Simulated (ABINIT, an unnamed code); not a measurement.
## Ho: heat capacity C_V against temperature, fitted and tested on a withheld row

System: Ho, 2 Ho in the cell, space group P6_3/mmc. Cell as run: a = 3.583, b = 3.583, c = 5.601 Å, angles 90.0, 90.0, 120.0°, 2 atoms.

Method: DFT PBE, scalar-relativistic, plane waves, PseudoDojo norm-conserving, 4f in core pseudopotentials (ABINIT 10.8.3). Settings shared by all rows: cutoff 21 Ha, 12×12×8 k-mesh, nonlocal form Legendre, Gaussian occupations, smearing width 0.01 Ha, 3×3×2 q-mesh, DOS mesh 15×15×8. The files freeze the 4f shell of Ho into the core, so its moment is left out. The base run prints -0.53 GPa, mostly the error of a finite basis; the relaxation, with a smoothed and higher cutoff, had brought the cell to rest. These are harmonic frequencies at zero temperature: anharmonic shifts and linewidths and thermal expansion are left out. Spin-orbit coupling is left out, which can matter for the heavy elements here. The 4f electrons are frozen in the core as for a trivalent ion, so their moments and any magnetic order are left out. Electron-phonon sums were run after this but are left out, since no second program bore their λ out within 30 %; a λ that a log prints is not taken as a result. The cutoff lies under the value recommended for these files.

Harmonic thermodynamic functions per atom, summed over the density of states scaled to three modes an atom; melting is ignored.

Computed values, one withheld:

```tsv
temperature (K)	heat capacity C_V (J/mol-atom/K)
0	0.00
50	16.64
100	22.38
200	24.26
300	?
400	24.77
500	24.83
600	24.87
700	24.89
800	24.90
900	24.91
1000	24.92
```

**Question.** What heat capacity C_V should the row at temperature = 300 K hold? Fit a suitable law to the other rows.

**Law.** At high temperature the harmonic heat capacity approaches 3R as C_V = 3R (1 − Θ²/20T² + b/T⁴), a parabola in 1/T², with Θ the second-moment Debye temperature. Only rows above 0.85 × 3R are used. In symbols, C_V = c0 + c1 w + c2 w², w = 10⁴/T², with heat capacity C_V in J/mol-atom/K.

**Fit.** Least squares on 9 rows gives c0 = 24.9454, c1 = -2.8037 and c2 = 0.23833.

```tsv
temperature (K)	w	computed	fit	computed − fit
100	1	22.38	22.380	0.000
200	0.25	24.26	24.259	0.001
400	0.0625	24.77	24.771	-0.001
500	0.04	24.83	24.834	-0.004
600	0.027778	24.87	24.868	0.002
700	0.020408	24.89	24.888	0.002
800	0.015625	24.90	24.902	-0.002
900	0.012346	24.91	24.911	-0.001
1000	0.01	24.92	24.917	0.003
```

The intercept, 24.95, stands against 3R = 24.94 J/(mol K). From the linear term, Θ = √(−20 × 10⁴ c1 / c0) = 150 K.

**Prediction.** At temperature = 300 K, w = 0.11111, so the law predicts 24.637 J/mol-atom/K. The computed value is 24.64 J/mol-atom/K, within one unit of its last digit of the prediction. The row lies between fitted rows, so this is an interpolation. The miss is of the size of the rounding of the printed values.

Measured cost of this study's runs, whether or not they are used above (ABINIT, PBE, Ho, 2 atoms, k-mesh 12×12×8, cutoff 21 Ha), on shared hosts:

| run | q-mesh | hardware | wall time |
| --- | --- | --- | --- |
| single point | – | 16 MPI ranks of Arm Neoverse N1 | 17 s |
| phonons by linear response | 3×3×2 | 16 MPI ranks of Arm Neoverse N1 | 25 min |
| phonon density of states | 3×3×2 | 1 thread of Arm Neoverse N1 | 0.64 s |

Each time is that of one step. Some steps read the files of earlier runs, which need not all be listed here.

[Host names and launcher messages were left out of these logs when they were recorded.]

[Logs are printed without paths, hosts, clocks, repeated set-up lines and the standing remarks that a program may print on its own settings, such as how far it seeks lower states.]

[Hosts, paths, dates, database ids (printed as entryN), source tags and the programs' standing remarks are cut or masked in the printed files.]
